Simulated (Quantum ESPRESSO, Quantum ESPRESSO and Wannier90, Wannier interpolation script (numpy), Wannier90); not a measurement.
# Ni: Hall response at cheaper and tighter settings

Cheaper and tighter settings are run for Ni. Which results move, and what do they cost?

Calculated with Quantum ESPRESSO and Wannier90; PBE, plane waves, spinors with spin–orbit coupling; Wannier interpolation.

**What experiment says.** Anomalous Hall conductivity: -646 S/cm (counted along the magnetisation); bulk nickel, as quoted in X. Wang, D. Vanderbilt, J. R. Yates and I. Souza, arXiv:0708.0858 (2007), Table II.

### Step 1. The starting structure

Symmetry: Fm-3m, No. 225, cubic system. Conventional cell: a = 3.524 Å, b = 3.524 Å, c = 3.524 Å, α = 90.00°, β = 90.00°, γ = 90.00°. Nearest to Ni lie 12 Ni at 2.49 Å.

The cell is taken from the Crystallography Open Database. 

### Step 2. SCF on spinors, Quantum ESPRESSO

Without spin–orbit coupling the anomalous Hall conductivity of a collinear magnet vanishes, so the run uses two-component states. It also sets the energy scale for the windows of the Wannier step. With the coupling on, the direction of the moments lowers the symmetry and decides which components may be finite.

Starting order: parallel moments, majority spin along (0.00, 0.00, 1.00).

The input, scf.in:

```
&control
  calculation = 'scf', prefix = 'w', outdir = './tmp', pseudo_dir = './pseudo'
/
&system
  ibrav = 0, nat = 1, ntyp = 1
  ecutwfc = 74
  occupations = 'smearing', smearing = 'fd', degauss = 0.003675
  nbnd = 29
  noncolin = .true., lspinorb = .true.
  starting_magnetization(1) = 0.067, angle1(1) = 0.0000, angle2(1) = 0.0000
/
&electrons
  conv_thr = 1e-09, mixing_beta = 0.4, mixing_mode = 'plain', electron_maxstep = 100
/
CELL_PARAMETERS angstrom
 0.00000000 1.76193500 1.76193500
 1.76193500 0.00000000 1.76193500
 1.76193500 1.76193500 0.00000000
ATOMIC_SPECIES
 Ni 1.0 Ni.upf
ATOMIC_POSITIONS crystal
 Ni 0.00000000 0.00000000 0.00000000
K_POINTS automatic
 8 8 8 0 0 0
```

Launch:

```bash
OMP_NUM_THREADS=1 mpirun -n 4 pw.x -nk 4 -in scf.in > scf.out
```

Output:

```text
[excerpt: banner, timings and solver notes left out]
Program PWSCF v.7.5 starts
     bravais-lattice index     =            0
     lattice parameter (alat)  =       4.7087  a.u.
     unit-cell volume          =      73.8238 (a.u.)^3
     number of atoms/cell      =            1
     number of atomic types    =            1
     number of electrons       =        18.00
     number of Kohn-Sham states=           29
[...]
Called by *egterg:
     Called by h_psi:
                                        0.00s GPU  (     605 calls)
     General routines
     Parallel routines
=------------------------------------------------------------------------------=
   JOB DONE.
=------------------------------------------------------------------------------=
=------------------------------------------------------------------------------=
   JOB DONE.
=------------------------------------------------------------------------------=
[key lines of the parts left out:]
total magnetization       =     0.00     0.00     0.70 Bohr mag/cell
!    total energy              =    -335.50871799 Ry
the Fermi energy is    18.4849 ev
convergence has been achieved in  11 iterations
```

The job ended after 9.3 s (4 MPI ranks of Arm Neoverse V2, shared host).

Read from the output:

| Property | Result |
| --- | --- |
| Fermi energy | 18.48 eV |
| magnetization | 0, 0, 0.7 μB |
| absolute magnetization | 0.79 μB |

The run ends ferromagnetic, in the typed pattern.

### Step 3. States on the Wannier mesh

This interface needs every point of a uniform mesh, without symmetry, and many empty states for the outer window.

The input, nscf.in:

```
&control
  calculation = 'nscf', prefix = 'w', outdir = './tmp', pseudo_dir = './pseudo', verbosity = 'low'
/
&system
  ibrav = 0, nat = 1, ntyp = 1
  ecutwfc = 74
  occupations = 'smearing', smearing = 'fd', degauss = 0.003675
  nbnd = 46
  noncolin = .true., lspinorb = .true.
  starting_magnetization(1) = 0.067, angle1(1) = 0.0000, angle2(1) = 0.0000
  nosym = .true., noinv = .true.
/
&electrons
  conv_thr = 1e-09, mixing_beta = 0.4, mixing_mode = 'plain', electron_maxstep = 100, diago_full_acc = .true.
/
CELL_PARAMETERS angstrom
 0.00000000 1.76193500 1.76193500
 1.76193500 0.00000000 1.76193500
 1.76193500 1.76193500 0.00000000
ATOMIC_SPECIES
 Ni 1.0 Ni.upf
ATOMIC_POSITIONS crystal
 Ni 0.00000000 0.00000000 0.00000000
K_POINTS crystal
125
 0.0000000000 0.0000000000 0.0000000000 0.00800000
 0.0000000000 0.0000000000 0.2000000000 0.00800000
 0.0000000000 0.0000000000 0.4000000000 0.00800000
 ... (the rest of the uniform mesh)
```

Launch:

```bash
OMP_NUM_THREADS=1 mpirun -n 4 pw.x -nk 4 -in nscf.in > nscf.out
```

Output:

```text
[excerpt: banner, timings and solver notes left out]
[banner, memory and clock lines left out]
     bravais-lattice index     =            0
     lattice parameter (alat)  =       4.7087  a.u.
     unit-cell volume          =      73.8238 (a.u.)^3
     number of atoms/cell      =            1
     number of atomic types    =            1
     number of electrons       =        18.00
     number of Kohn-Sham states=           46
     kinetic-energy cutoff     =      74.0000  Ry
     charge density cutoff     =     296.0000  Ry
[...]
new r_m :   0.4125 (alat units)  1.9424 (a.u.) for type    1
     The potential is recalculated from file :
     ./tmp/w.save/charge-density
     Starting wfcs are   20 randomized atomic wfcs +   26 random wfcs
     Band Structure Calculation
     End of band structure calculation
     Number of k-points >= 100: set verbosity='high' to print the bands.
     the Fermi energy is    18.5170 ev
     (compare with:    18.4849 eV, computed in scf)
     XML data file, pseudopotentials, collected wavefunctions
                                        0.00s GPU  (     798 calls)
                                        0.00s GPU  (     798 calls)
```

Run time: 18 s. Hardware: 4 MPI ranks; 72 s of CPU time.

### Step 4. Overlaps, projections and spin matrices

Overlaps between neighbouring points give spreads and the position operator; the spin matrices serve the spin current.

The input, pw2wan.in:

```
&inputpp
  outdir = './tmp', prefix = 'w', seedname = 'w'
  write_mmn = .true., write_amn = .true., write_spn = .true., spn_formatted = .true., write_uHu = .true.
/
```

Launch:

```bash
OMP_NUM_THREADS=1 mpirun -n 4 pw2wannier90.x -in pw2wan.in > pw2wannier90.out
```

Output:

```text
[excerpt: banner, timings and solver notes left out]
[banner, memory and clock lines left out]
     Reading nscf_save data
     ./tmp/w.save/
     IMPORTANT: XC functional enforced from input :
     Exchange-correlation= PBE
                           (   1   4   3   4   0   0   0)
     Any further DFT definition will be discarded
     Please, verify this is what you really want
     Reading collected, re-writing distributed wavefunctions
      Spin CASE ( non-collinear )
  Wannier mode is: standalone
  -----------------
  *** Reading nnkp
  -----------------
[...]
0.000000    0.000000    0.000000  0  1  1    1.000000
    0.000000    0.000000    0.000000  1  1  1    1.000000
[... cut ...]
  ---------------
  Number of local k points =      125
  MMN calculated
  ------------------
  *** Compute  Spin
  ------------------
  Number of local k points =      125
  SPIN calculated
  ----------------
  *** Compute Orb
  ----------------
  *** Compute  uHu
  Number of local k points =      125
  uHu calculated
  *** SHC terms are not computed
  ----------------
  *** Write bands
  ----------------
  *** Plot info is not printed
  *** Parity info is not printed
  ------------
  *** Stop pp
  ------------
     Internal routines:
     Internal routines:
```

The job ended after 18 s (4 MPI ranks).

### Step 5. Wannier90

The subspace is chosen for smoothness across the zone with the frozen states kept; with no localisation steps the functions are the projections of the trial orbitals on that subspace.

The input, w.win:

```
num_wann = 18
num_bands = 38
exclude_bands = 1-8
dis_win_max = 59.97
dis_froz_max = 20.48
dis_num_iter = 40
dis_conv_tol = 1e-7
dis_mix_ratio = 0.8
num_iter = 0
conv_tol = 1e-6
conv_window = 4
num_print_cycles = 50
guiding_centres = true
spinors = true
spn_formatted = true
write_u_matrices = true
begin projections
f=0.000000,0.000000,0.000000:s;p;d
end projections
begin unit_cell_cart
ang
 0.00000000 1.76193500 1.76193500
 1.76193500 0.00000000 1.76193500
 1.76193500 1.76193500 0.00000000
end unit_cell_cart
begin atoms_frac
Ni 0.00000000 0.00000000 0.00000000
end atoms_frac
mp_grid = 5 5 5
begin kpoints
 0.0000000000 0.0000000000 0.0000000000
 0.0000000000 0.0000000000 0.2000000000
 0.0000000000 0.0000000000 0.4000000000
 ... (the rest of the uniform mesh)
end kpoints
```

Launch:

```bash
OMP_NUM_THREADS=1 mpirun -n 4 wannier90.x w > wannier90.out
```

Output:

```text
[excerpt: banners, tables of k-points and intermediate centres left out]
                                    SYSTEM
                                    ------
                              Lattice Vectors (Ang)
                    a_1     0.000000   1.761935   1.761935
                    a_2     1.761935   0.000000   1.761935
                    a_3     1.761935   1.761935   0.000000
                   Unit Cell Volume:      10.93955  (Ang^3)
                        Reciprocal-Space Vectors (Ang^-1)
                    b_1    -1.783035   1.783035   1.783035
[...]
 All done: wannier90 exiting
```

Wannier90's subspace iteration was stopped at its cap, which is common practice; the check of the interpolation is the first test of the model.

Numbers from this step:

```yaml
gauge_invariant_spread: 9.732 Å²
diagonal_spread: 4.05e-5 Å²
off_diagonal_spread: 8.742 Å²
total_spread: 18.47 Å²
```

Interpolated by postw90 (geninterp) along a path through the zone, the model misses the run's bands near the Fermi energy by 32 meV r.m.s. (284 meV at most).

### Step 6. Interpolation on dense meshes

The Berry curvature peaks sharply where spin–orbit coupling splits states near the Fermi energy, so the sum is repeated on finer meshes, and a temperature smooths the occupation step.

A script takes Wannier90's subspace and gauge as they are, with no iterations of its own, and reads the exact spin matrices. Pairs of states closer than 0.02 eV are damped in the spin and orbital sums (the key broadening serves the optics alone). Meshes are rounded to multiples of the Wannier mesh, and the results are averaged over the point group, which imposes its zeros and equalities. Vectors are given as (σ_yz, σ_zx, σ_xy). The axis is that of the majority spin, which the programs print as a positive magnetization (up less down electrons); the magnetic moment of electrons points against their spin, so papers that count along it give the other sign.

The input, berry.in:

```
seed = w
model = wannier90
reduce_mesh = true
fermi_energy = 18.48491
temperature = 300
threads = 4
electrons = 10
moments = 0.000 -0.000 0.738
meshes = 50 50 50  105 105 105  155 155 155
outer_window = 9.16 59.97
frozen_window = 9.16 20.48
broadening = 0.05
plane = -0.0 -0.5 -0.5  0 1 0  0 0 1
plane_points = 61
node_window = 0.2
node_mesh = 14
```

Launch:

```bash
python berry.py berry.in
```

Output:

```text
Wannier interpolation of Berry-phase quantities

 bands 38, functions 18, k-points 125 (5 5 5), neighbours 8
 states in the outer window: 22 to 36; frozen: 10 to 12
 subspace: Omega_I = 9.7320 A^2 [...]; least singular value of the projections 2.74e-01; [...]; share on the trial orbitals 0.9735
 total spread 18.4739 A^2
   n      centre (A)                     spread (A^2)
   1    0.0000    0.0000    0.0000     1.6594
   2    0.0000    0.0000    0.0000     1.6693
   3    0.0000    0.0000    0.0000     1.7110
   4    0.0000    0.0000    0.0000     1.7225
   5    0.0000    0.0000    0.0000     1.7110
   6    0.0000    0.0000    0.0000     1.7225
[...]
sums are averaged over 16 operations of the point group (8 with time reversal)
 Fermi level of the model for 10 electrons at 300 K: 18.4950 eV (+10 meV from the typed one)
 model ready after 6 s

 anomalous Hall conductivity at the Fermi level (S/cm)
   mesh            T = 0: yz          zx          xy    |  T: yz          zx          xy       seconds   points summed
   50   50   50          0.0         0.0      2394.7  |         0.0         0.0      2090.3      14.6    125000
  105  105  105          0.0         0.0      2440.1  |         0.0         0.0      2123.3      10.6     90750
  155  155  155          0.0         0.0      2590.4  |         0.0         0.0      2158.3      31.6    272000
 mesh 50 50 50: spin Hall z:xy x:yz y:zx    1246.5    2174.3    2008.2; orbital    1289.3    1448.6    1523.0; Nernst   0.000   0.000  -5.062
 mesh 105 105 105: spin Hall z:xy x:yz y:zx    1243.2    2171.5    2000.4; orbital    1287.3    1451.0    1538.4; Nernst   0.000   0.000  -4.890
 mesh 155 155 155: spin Hall z:xy x:yz y:zx    1246.0    2202.7    2025.5; orbital    1285.6    1451.7    1535.2; Nernst   0.000   0.000  -4.705
 largest part removed by the averaging on the shifted mesh 50 50 50 (noise of model and mesh): ahc 18, shc 52, ohc 56

 at the Fermi level, T = 300 K: states below 10.000, density of states 1.571 /eV a cell
 anomalous Nernst conductivity yz zx xy (A/(m K)):     0.000     0.000    -4.705
 plasma energies xx yy zz (eV):    7.126    7.126    7.097
 spin moment of the model (muB):    0.000    0.000    0.655
 orbital moment about the atoms (muB):   0.0000   0.0000   0.0567
 spin Hall conductivity ((hbar/e) S/cm); rows current, columns field
   x         0.0        0.0        0.0
             0.0        0.0     2202.7
             0.0    -2025.5        0.0
   y         0.0        0.0    -2202.7
             0.0        0.0        0.0
          2025.5        0.0        0.0
   z         0.0     1246.0        0.0
         -1246.0        0.0        0.0
             0.0        0.0        0.0
 orbital (atom-centred) Hall conductivity ((hbar/e) S/cm); rows current, columns field
   x         0.0        0.0        0.0
             0.0        0.0     1451.7
             0.0    -1535.2        0.0
   y         0.0        0.0    -1451.7
             0.0        0.0        0.0
          1535.2        0.0        0.0
   z         0.0     1285.6        0.0
         -1285.6        0.0        0.0
             0.0        0.0        0.0
[...]
curvature map on 61 x 61 points: largest |Omega| x y z (A^2)      673.2      660.7      730.3

 touching points of neighbouring bands within 0.2 eV: 34 found (4 s; the search isn't exhaustive)
    k (fractional)              lower band  E-EF (eV)  Chern number
   0.3730   0.3730   0.2501       11      -0.001       -1
   0.4622   0.4675  -0.0703        8       0.030 line or unresolved
   0.4705   0.4600  -0.0695        8       0.030 line or unresolved
  -0.3558  -0.3558   0.0000       11      -0.055       -1
   0.3558   0.3558   0.0000       11      -0.055       +1
   0.1229   0.1229  -0.2501       11      -0.001       -1
  -0.3730  -0.3730  -0.2501       11      -0.001       +1
   0.4620  -0.4678  -0.0058        8       0.030 line or unresolved
  -0.4678   0.4620  -0.0058        8       0.030 line or unresolved
  -0.1229  -0.3730   0.0000       11      -0.001       +1
  -0.3730  -0.1229   0.0000       11      -0.001       +1
   0.1229   0.3730   0.0000       11      -0.001       -1
   0.3730   0.1229   0.0000       11      -0.001       -1
  -0.4494   0.0506   0.5000        8       0.015       +1
   0.0506  -0.4494   0.5000        8       0.015       +1
   0.4657  -0.4638   0.0019        8       0.030 line or unresolved
  -0.4638   0.4657   0.0019        8       0.030 line or unresolved
   0.3804   0.3804   0.0000       10      -0.011       -1
  -0.1229  -0.1229   0.2501       11      -0.001       +1
   0.4494  -0.0506   0.5000        8       0.015       -1
  -0.0506   0.4494   0.5000        8       0.015       -1
  -0.0576   0.3636   0.3061        9      -0.154 line or unresolved
   0.3636  -0.0576   0.3061        9      -0.154 line or unresolved
  -0.3804  -0.3804   0.0000       10      -0.011       +1
   0.3813   0.3813  -0.0167        9      -0.013       +1
  -0.4608  -0.4693   0.0699        8       0.030 line or unresolved
  -0.0335   0.3643   0.3714        9      -0.073       -1
   0.3643  -0.0335   0.3714        9      -0.073       -1
   0.3581   0.0629   0.4210        9      -0.188 line or unresolved
   0.0629   0.3581   0.4210        9      -0.188 line or unresolved
  -0.3950  -0.3950   0.0000        8       0.012       +1
   0.3979   0.3979   0.0167        9      -0.013       +1
   0.0335   0.4049   0.3977        9      -0.073       +1
   0.4049   0.0335   0.3977        9      -0.073       +1

 done after 68 s
```

It took 68 s on 4 threads; peak memory 0.18 GiB.

The model follows the run's bands within 1.5 eV of the Fermi energy to 32 meV r.m.s. and 284 meV at worst, inside the 50 and 400 meV that were set as limits.

On the meshes from coarse to fine the Hall conductivity along the spin axis at 300 K reads 2090, 2123 and 2158 S/cm. The last step changes it by about 2 %, in the same direction as the step before and not much less, so it is still drifting.

On the meshes from coarse to fine the spin Hall component z:xy at 300 K reads 1246, 1243 and 1246 (hbar/e) S/cm. The last step changes it by under 1 %, so at the Fermi energy the sum has settled for this model.

T = 300 K, mesh [155, 155, 155]. Anomalous Hall conductivity, xy against shift of the Fermi energy, zero at the neutral filling:

| shift of the Fermi energy (eV) | anomalous Hall conductivity, xy (S/cm) |
| --- | --- |
| -1.50 | -1445 |
| -1.40 | -910 |
| -1.30 | -527 |
| -1.20 | -732 |
| -1.10 | -1285 |
| -1.00 | -1693 |
| -0.90 | -2106 |
| -0.80 | -3027 |
| -0.65 | -2184 |
| -0.55 | -820 |
| -0.45 | -490 |
| -0.35 | -282 |
| -0.25 | -23.8 |
| -0.15 | 441 |
| -0.05 | 1558 |
| 0.00 | 2158 |
| 0.05 | 2172 |
| 0.15 | 1536 |
| 0.25 | 1194 |
| 0.35 | 708 |
| 0.45 | 371 |
| 0.55 | 255 |
| 0.65 | 196 |
| 0.80 | 141 |
| 0.90 | 117 |
| 1.00 | 98.5 |
| 1.10 | 84.4 |
| 1.20 | 73.1 |
| 1.30 | 64 |
| 1.40 | 56.6 |
| 1.50 | 50.4 |

T = 300 K, mesh [155, 155, 155]. Spin Hall conductivity, z:xy against shift of the Fermi energy, zero at the neutral filling:

| shift of the Fermi energy (eV) | spin Hall conductivity, z:xy ((hbar/e) S/cm) |
| --- | --- |
| -1.50 | -664 |
| -1.40 | -594 |
| -1.35 | -577 |
| -1.25 | -319 |
| -1.20 | -232 |
| -1.10 | -136 |
| -1.00 | 94.7 |
| -0.95 | 342 |
| -0.85 | 1121 |
| -0.75 | 1361 |
| -0.70 | 998 |
| -0.60 | 407 |
| -0.55 | 301 |
| -0.45 | 252 |
| -0.35 | 271 |
| -0.30 | 299 |
| -0.20 | 418 |
| -0.10 | 713 |
| -0.05 | 982 |
| 0.00 | 1246 |
| 0.05 | 1288 |
| 0.10 | 1151 |
| 0.20 | 936 |
| 0.30 | 624 |
| 0.35 | 487 |
| 0.45 | 302 |
| 0.55 | 233 |
| 0.60 | 212 |
| 0.70 | 179 |
| 0.75 | 166 |
| 0.85 | 146 |
| 0.95 | 129 |
| 1.00 | 122 |
| 1.10 | 111 |
| 1.20 | 101 |
| 1.25 | 96.2 |
| 1.35 | 88.4 |
| 1.40 | 84.9 |
| 1.50 | 78.5 |

### Step 7. The state with spin–orbit coupling, Quantum ESPRESSO

The chain is run anew with the cutoff, the self-consistent mesh, the Wannier mesh and the top of the frozen window raised together, so their effects aren't told apart.

Starting order: parallel moments, majority spin along (0.00, 0.00, 1.00).

scf.in, as its differences from that of step 2:

```diff
@@ -5,3 +5,3 @@
   ibrav = 0, nat = 1, ntyp = 1
-  ecutwfc = 74
+  ecutwfc = 83
   occupations = 'smearing', smearing = 'fd', degauss = 0.003675
@@ -23,2 +23,2 @@
 K_POINTS automatic
- 8 8 8 0 0 0
+ 10 10 10 0 0 0
```

Launch:

```bash
OMP_NUM_THREADS=1 mpirun -n 4 pw.x -nk 4 -in scf.in > scf.out
```

Output:

```text
[excerpt: banner, timings and solver notes left out]
[banner, memory and clock lines left out]
     bravais-lattice index     =            0
     lattice parameter (alat)  =       4.7087  a.u.
     unit-cell volume          =      73.8238 (a.u.)^3
     number of atoms/cell      =            1
     number of atomic types    =            1
     number of electrons       =        18.00
[...]
xc contribution           =     -42.83859754 Ry
     ewald contribution        =    -223.07584162 Ry
     total magnetization       =    -0.00     0.00     0.72 Bohr mag/cell
     absolute magnetization    =     0.82 Bohr mag/cell
     convergence has been achieved in  10 iterations
     XML data file, charge density, pseudopotentials, collected wavefunctions
                                        0.00s GPU  (    1051 calls)
                                        0.00s GPU  (    1051 calls)
[key lines of the parts left out:]
!    total energy              =    -335.53391388 Ry
the Fermi energy is    18.5048 ev
```

It took 23 s on 4 MPI ranks; 90 s of CPU time.

Numbers from this step:

- Fermi energy: 18.50 eV
- magnetization: 0, 0, 0.72 μB
- absolute magnetization: 0.82 μB

The run ends ferromagnetic, in the typed pattern.

Against the run before, the free energy moves by -343 meV an atom.

(Part 1 of 3 ends here.)

[Logs and program files are shortened in this print: banners, set-up blocks, solver, clock and traceback lines can be left out without a mark of their own.]

[Logs are printed without paths, hosts, clocks, repeated set-up lines and the standing remarks that a program may print on its own settings, such as how far it seeks lower states.]

[Hosts, paths, dates, database ids (printed as entryN), source tags and the programs' standing remarks are cut or masked in the printed files.]

[Where a cell is said to come from a database of computed structures, the database is the Materials Project.]

[Lattice constants of own cells that a recipe calls measured were typed without a cited source.]
